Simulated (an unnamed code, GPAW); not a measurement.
# Energy-loss spectra of Ga2SeO (model structure) at finite momentum

What would EELS show for Ga2SeO (model structure) at finite q? The structure is a model built here, which may or may not match a known phase. The cell is first relaxed with the unnamed code.

Method: DFT, PBE, plane-wave PAW (GPAW data sets), scalar-relativistic, RPA, finite momentum transfer, in GPAW 26.7.0.

**1. Starting point**

The cell holds 4 atoms: 1 Se, 2 Ga and 1 O. Its edges and angles: a = 3.448 Å, b = 3.448 Å, c = 32.521 Å, α = 90.0°, β = 90.0°, γ = 120.0°. All S replaced by O in a single layer of Ga2SeS. Vacuum lies along c. The height across the vacuum is the one that the program set for its solve, not the one typed.

**2. Relaxation**

Spectra hang on bond lengths, so the cell is first brought to its minimum.

This step: DFT, PBE, plane-wave PAW, default files, scalar-relativistic, relaxation (unnamed code).

The input, input.yaml:

```yaml
crystal:
  lattice:
    - [3.4482511101, 2.9e-09, 0.0]
    - [-1.7241255575, 2.9862730585, 0.0]
    - [0.0, 0.0, 20.71316188]
  atoms:
    - { symbol: Se, position: [0.0, 0.0, 0.39474257] }
    - { symbol: Ga, position: [0.6666666667, 0.3333333333, 0.55916283] }
    - { symbol: Ga, position: [0.6666666667, 0.3333333333, 0.44870689] }
    - { symbol: O, position: [0.0, 0.0, 0.60525743] }
  periodic: [true, true, false]
kpoints:
  mp_grid: { grid: [8, 8, 1] }
scf:
  occupations: { method: fermi_dirac, width: 0.05 }
hamiltonian:
  xc: pbe
output:
  forces: true
  stress: true
  write_density: true
  write_potential: true
  elf: true
  volumetric_format: npy
relax:
  f_tol: 0.02
  max_steps: 50
  cell: {}
```

Command:

```bash
$ dft run input.yaml --threads 1 --pin off --max-ram 4096MiB --backend cpu --events-out ev --progress --plain --runs-dir out
```

Numbers of over 12 decimals in the logs are rounded to 6 here.

The log of the run:

```text
[...]
cell:  # Å, volume = 337.7101 Å³
    - [3.462787, 2.8765830230139804e-9, 0]
    - [-1.731393, 2.998861, 0]
    - [0, 0, 32.520857]
  atoms:
    - { symbol: Se, position: [2.312964634590123e-17, -1.2993890019905893e-17, 0.246839] }
    - { symbol: Ga, position: [0.666667, 0.333333, 0.364141] }
    - { symbol: Ga, position: [0.666667, 0.333333, 0.287658] }
    - { symbol: O, position: [2.312964634566432e-17, -1.2499912074869272e-17, 0.380213] }
[key lines of the parts left out:]
SCF converged after 9 iterations
Free energy (F): -13603.293144 eV
Fermi energy:    -4.781695 eV
P = ½ c Tr σ = 0.0342 N/m
```

It took 45 s on 1 thread of Arm Neoverse V2, shared host; peak memory 0.51 GiB.

With the open boundary the program solves in a cell lengthened to 32.5 Å along the normal; volumes below are of that cell.

The steps of the relaxation:

| step | energy less that of the first step (eV) | largest force component (eV/Å) | volume (Å³) |
| --- | --- | --- | --- |
| 1 | 0.0000 | 4.4941 | 334.88 |
| 2 | -0.9689 | 0.8674 | 340.97 |
| 3 | -1.0079 | 0.1739 | 337.05 |
| 4 | -1.0095 | 0.0294 | 337.45 |
| 5 | -1.0095 | 0.0017 | 337.71 |
| 6* | -1.0103 | 0.0017 | 337.71 |

Relaxation steps marked * repeat the geometry before them on a plane-wave basis chosen anew for their cell, so energy and pressure can jump there.

Forces are held to the 6 operations that the run works with; a distortion that breaks them can't arise in this run.

| cell as run | before | after | change |
| --- | --- | --- | --- |
| a (Å) | 3.448 | 3.463 | +0.4 % |
| b (Å) | 3.448 | 3.463 | +0.4 % |

The atoms that moved most (Å, along periodic axes as changes of fractional coordinates times the final cell, across vacuum about the mean position):

| atom | dx | dy | dz | length |
| --- | --- | --- | --- | --- |
| Ga2 | 0.000 | 0.000 | 0.260 | 0.260 |
| O4 | 0.000 | 0.000 | -0.172 | 0.172 |
| Se1 | 0.000 | 0.000 | -0.149 | 0.149 |
| Ga3 | 0.000 | 0.000 | 0.061 | 0.061 |

The relaxed structure:

```xyz
4
Lattice="3.4628 0.0000 0.0000 -1.7314 2.9989 0.0000 0.0000 0.0000 32.5209" Properties=species:S:1:pos:R:3
Se    0.0000    0.0000    8.0274
Ga    1.7314    0.9996   11.8422
Ga    1.7314    0.9996    9.3549
O     0.0000    0.0000   12.3648
```

The relaxation ends with a largest force component of 0.0017 eV/Å.

**3. Ground state**

First the ground state: is it a metal or has it a gap?

This step: DFT, PBE, plane-wave PAW (GPAW data sets), scalar-relativistic, ground state (GPAW 26.7.0).

The cell differs from the one that the last finished run ended in (c 32.521 → 20.713 Å).

The input, gs.py:

```python
from ase import Atoms
from ase.dft.bandgap import bandgap
from gpaw import GPAW, PW, FermiDirac

atoms = Atoms(['Se', 'Ga', 'Ga', 'O'],
              cell=[[3.462786737600, 0.000000002893, 0.000000000000],
                    [-1.731393371306, 2.998861281203, 0.000000000000],
                    [0.000000000000, 0.000000000000, 20.713161880000]],
              scaled_positions=[[0.000000000000, 1.000000000000, 0.395298104600],
                                [0.666666666667, 0.333333333333, 0.579468193600],
                                [0.666666666667, 0.333333333333, 0.459385556700],
                                [0.000000000000, 1.000000000000, 0.604701895400]],
              pbc=[True, True, False])
atoms.calc = GPAW(mode=PW(400), xc='PBE', kpts={'size': (7, 7, 1), 'gamma': True},
                  occupations=FermiDirac(0.05), maxiter=150, txt='gs.txt')
print('energy (eV)', atoms.get_potential_energy())
print('Fermi level (eV)', atoms.calc.get_fermi_level())
print('valence electrons', atoms.calc.get_number_of_electrons())
print('gap (eV)', bandgap(atoms.calc, output=None)[0])
print('direct gap (eV)', bandgap(atoms.calc, direct=True, output=None)[0])
atoms.calc.write('gs.gpw')
```

Command:

```bash
$ OMP_NUM_THREADS=1 python gs.py
```

The log of the run:

```text
__  _  _
 | _ |_)|_||  |
 |__||  | ||/\| - 26.7.0

Versions:
  Python: 3.12.14
  ASE:    3.29.0
  Numpy:  2.5.5
  Scipy:  1.18.1
  Libxc:  7.0.0

Input parameters:
  mode=PW(ecut=400.0),
  kpts=MonkhorstPack(size=(7, 7, 1), gamma=True),
  maxiter=150,
  occupations=Occupations(name='fermi-dirac', width=0.05, fixmagmom=False),
  xc=XC(name='PBE')

Diagonalizing LCAO Hamiltonian
Converting LCAO to pw mode

        O

[...]
|          2 |        -8.603 |     2.000 |
[...]
|         13 |         3.801 |     0.000 |
|         14 |         4.353 |     0.000 |

Gap: 0.384 eV
Transition (v -> c):
  (s=0, k=0, n=8, [0.00, 0.00, 0.00]) -> (s=0, k=0, n=9, [0.00, 0.00, 0.00])
No difference between direct/indirect transitions
vacuum-level: 3.478  # V

--- standard output ---
energy (eV) -15.929888
Fermi level (eV) -1.348936
valence electrons 18.0
gap (eV) 0.383947
direct gap (eV) 0.383947
[key lines of the parts left out:]
Converged in 11 steps
Free energy:     -15.930183
dipole moment: (-7.809461, -21.565744, 0.003185)  # |e|*Ang
```

Numbers from this step:

| Quantity | Value |
| --- | --- |
| energy | -15.93 eV |
| Fermi energy | -1.349 eV |
| gap on the k-mesh | 0.3839 eV |
| direct gap on the mesh | 0.3839 eV |
| electrons | 18 |

There is a gap, 0.38 eV on this mesh (points off the mesh can give less).

**4. Bands for the response**

At the fixed density, many empty bands are solved on the mesh of the response, since the spectrum sums over them.

This step: DFT, PBE, plane-wave PAW (GPAW data sets), scalar-relativistic, bands at fixed density (GPAW 26.7.0).

The input, nscf.py:

```python
from ase.dft.bandgap import bandgap
from gpaw import GPAW, FermiDirac

calc = GPAW('gs.gpw').fixed_density(kpts={'size': (24, 24, 1), 'gamma': True}, nbands=56, convergence={'bands': 50},
                                    occupations=FermiDirac(0.001), txt='nscf.txt')
print('gap (eV)', bandgap(calc, output=None)[0])
print('direct gap (eV)', bandgap(calc, direct=True, output=None)[0])
print('top band over the Fermi level (eV)', min(calc.get_eigenvalues(kpt=k)[49] for k in range(len(calc.get_ibz_k_points()))) - calc.get_fermi_level())
calc.write('full.gpw', mode='all')
```

Command:

```bash
$ OMP_NUM_THREADS=1 python nscf.py
```

The log of the run:

```text
Diagonalizing LCAO Hamiltonian
Converting LCAO to pw mode
convergence criteria:
- Maximum integral of absolute [eigenst]ate change: 4e-08 eV^2 / valence electron
maximum number of iterations: 150

SCF iterations
|iter     |      energy | eigst |  dens |
|iter:   1||             | +3.59 |       |
|iter:   2||             | +2.22 |       |
|iter:   3||             | +1.18 |       |
[...]
|iter:  15||             | -6.91 |       |
|iter:  16||             | -7.19 |       |
|iter:  17||             | -7.48c|       |
SCF steps: 17
  __  _  _
 | _ |_)|_||  |
 |__||  | ||/\| - 26.7.0

Versions:
  Python: 3.12.14
  ASE:    3.29.0
  Numpy:  2.5.5
  Scipy:  1.18.1
  Libxc:  7.0.0

Input parameters:
  mode=PW(ecut=400.0),
  convergence={'bands': 50},
  gpts=array([16, 16, 96]),
  kpts=MonkhorstPack(size=(24, 24, 1), gamma=True),
  maxiter=150,
  nbands=56,
  occupations=Occupations(name='fermi-dirac', width=0.001, fixmagmom=False),
  parallel={},
  xc=XC(name='PBE')

--- standard output ---
gap (eV) 0.383947
direct gap (eV) 0.383947
top band over the Fermi level (eV) 18.993489
```

**5. Loss at finite momentum**

The inverse dielectric function at finite momentum is what electrons and inelastic X-rays measure.

This step: DFT, PBE, plane-wave PAW (GPAW data sets), scalar-relativistic, RPA, finite momentum transfer (GPAW 26.7.0).

The input, eels.py:

```python
import numpy as np
from gpaw.response.df import DielectricFunction

df = DielectricFunction('full.gpw', frequencies={'type': 'nonlinear', 'domega0': 0.03, 'omega2': 8},
                        ecut=50,
                        eta=0.05,
                        nbands=50,
                        truncation='2D',
                        txt='df.txt')
for i, q_c in enumerate([[0.0833333333, 0.0833333333, 0.0000000000], [0.2500000000, 0.2500000000, 0.0000000000], [0.5000000000, 0.5000000000, 0.0000000000]]):
    df.get_eels_spectrum(xc='RPA', q_c=np.array(q_c), filename=f'eels_{i}.csv')
```

Command:

```bash
$ OMP_NUM_THREADS=1 python eels.py
```

The log of the run:

```text
Using integrator: PointIntegrator
NonLinearFrequencyDescriptor(from 0.000 to 40.525 eV, 437 points)
Nonperiodic BCs:  [False False  True]
Using integrator: PointIntegrator
NonLinearFrequencyDescriptor(from 0.000 to 40.525 eV, 437 points)
Nonperiodic BCs:  [False False  True]

Calculating chi0 body with:
    Ground state adapter containing:
    Number of spins: 1
    Number of kpoints: 576
    Number of irreducible kpoints: 61
    Number of completely occupied states: 9
    Number of partially occupied states: 9

    Linear response parametrization:
    q_c: [0.0833333333, 0.0833333333, 0.0]
    Number of frequency points: 437
    Planewave cutoff: 50.0
    Number of bands: 50
    Number of planewaves: 164
    Broadening (eta): 0.05

Integrating chi0 body.

Symmetries of q_c:
    Direct symmetries (Uq -> q): 1
    Indirect symmetries (TUq -> q): 1
In total 2 allowed symmetries.

300 groups of equivalent kpoints. 47.916667% reduction.

Integral kind: spectral function
```

Read-outs, printed or worked out from the files:

```
centre of weight of the strongest loss peak in the window : 14.66 eV
```

The loss function −Im 1/ε(q,E) has structure finer than the step of the table below, so its rows give means over 0.5 eV, whole bins alone (the curve runs from 0 to 19.0 eV). Peaks (eV: height): q = 0.30 Å⁻¹ 14.22: 1.05; q = 0.91 Å⁻¹ 14.96: 0.320, 18.05: 0.393; q = 1.81 Å⁻¹ 13.60: 0.157, 15.73: 0.187, 17.61: 0.175.

The momentum lies along (0.50, 0.87, 0.00); shown as far as the bands summed reach, 19 eV; for a sheet the height is as the program scales it. The loss function −Im 1/ε(q,E) by energy loss; means over each step:

| energy loss (eV) | q = 0.30 Å⁻¹ | q = 0.91 Å⁻¹ | q = 1.81 Å⁻¹ |
| --- | --- | --- | --- |
| 0.5 | 0.00112 | 1.6e-4 | 4.9e-5 |
| 1.0 | 0.00925 | 3.8e-4 | 1.1e-4 |
| 1.5 | 0.0105 | 0.00209 | 2.3e-4 |
| 2.0 | 0.0206 | 0.00793 | 6.5e-4 |
| 2.5 | 0.0329 | 0.0173 | 0.00175 |
| 3.0 | 0.0551 | 0.0214 | 0.00475 |
| 3.5 | 0.0809 | 0.0232 | 0.00687 |
| 4.0 | 0.0562 | 0.0322 | 0.00747 |
| 4.5 | 0.0622 | 0.0367 | 0.0161 |
| 5.0 | 0.0858 | 0.0410 | 0.0187 |
| 5.5 | 0.100 | 0.0441 | 0.0275 |
| 6.0 | 0.123 | 0.0598 | 0.0338 |
| 6.5 | 0.188 | 0.0677 | 0.0297 |
| 7.0 | 0.165 | 0.0766 | 0.0456 |
| 7.5 | 0.182 | 0.0943 | 0.0444 |
| 8.0 | 0.298 | 0.112 | 0.0469 |
| 8.5 | 0.307 | 0.118 | 0.0435 |
| 9.0 | 0.349 | 0.131 | 0.0603 |
| 9.5 | 0.382 | 0.156 | 0.0600 |
| 10.0 | 0.450 | 0.169 | 0.0576 |
| 10.5 | 0.487 | 0.173 | 0.0720 |
| 11.0 | 0.554 | 0.198 | 0.0669 |
| 11.5 | 0.593 | 0.207 | 0.0784 |
| 12.0 | 0.566 | 0.184 | 0.0809 |
| 12.5 | 0.615 | 0.193 | 0.0845 |
| 13.0 | 0.751 | 0.204 | 0.101 |
| 13.5 | 0.831 | 0.245 | 0.135 |
| 14.0 | 0.981 | 0.248 | 0.135 |
| 14.5 | 0.990 | 0.286 | 0.133 |
| 15.0 | 0.970 | 0.297 | 0.139 |
| 15.5 | 0.905 | 0.283 | 0.162 |
| 16.0 | 0.786 | 0.325 | 0.160 |
| 16.5 | 0.697 | 0.335 | 0.136 |
| 17.0 | 0.667 | 0.364 | 0.142 |
| 17.5 | 0.586 | 0.368 | 0.160 |
| 18.0 | 0.550 | 0.386 | 0.155 |
| 18.5 | 0.489 | 0.383 | 0.148 |

**6. Summary of results**

```yaml
centre_of_weight_of_the_strongest_loss_peak_in_the_window: 14.7 eV
```

**Reading.** At q = 0.30 Å⁻¹ the loss function has distinct maxima near 10.2 eV, 11.4 eV, 14.2 eV and 15.0 eV. Heights and fine structure depend on the k-mesh and the broadening typed. The window ends at 19 eV, and stronger loss can lie above it. Excitons are missing, and the PBE gap shifts the onset of loss.

[Machine, clock and banner lines and Python warnings are left out of the logs.]

[Logs are printed without paths, hosts, clocks, repeated set-up lines and the standing remarks that a program may print on its own settings, such as how far it seeks lower states.]

[Hosts, paths, dates, database ids (printed as entryN), source tags and the programs' standing remarks are cut or masked in the printed files.]
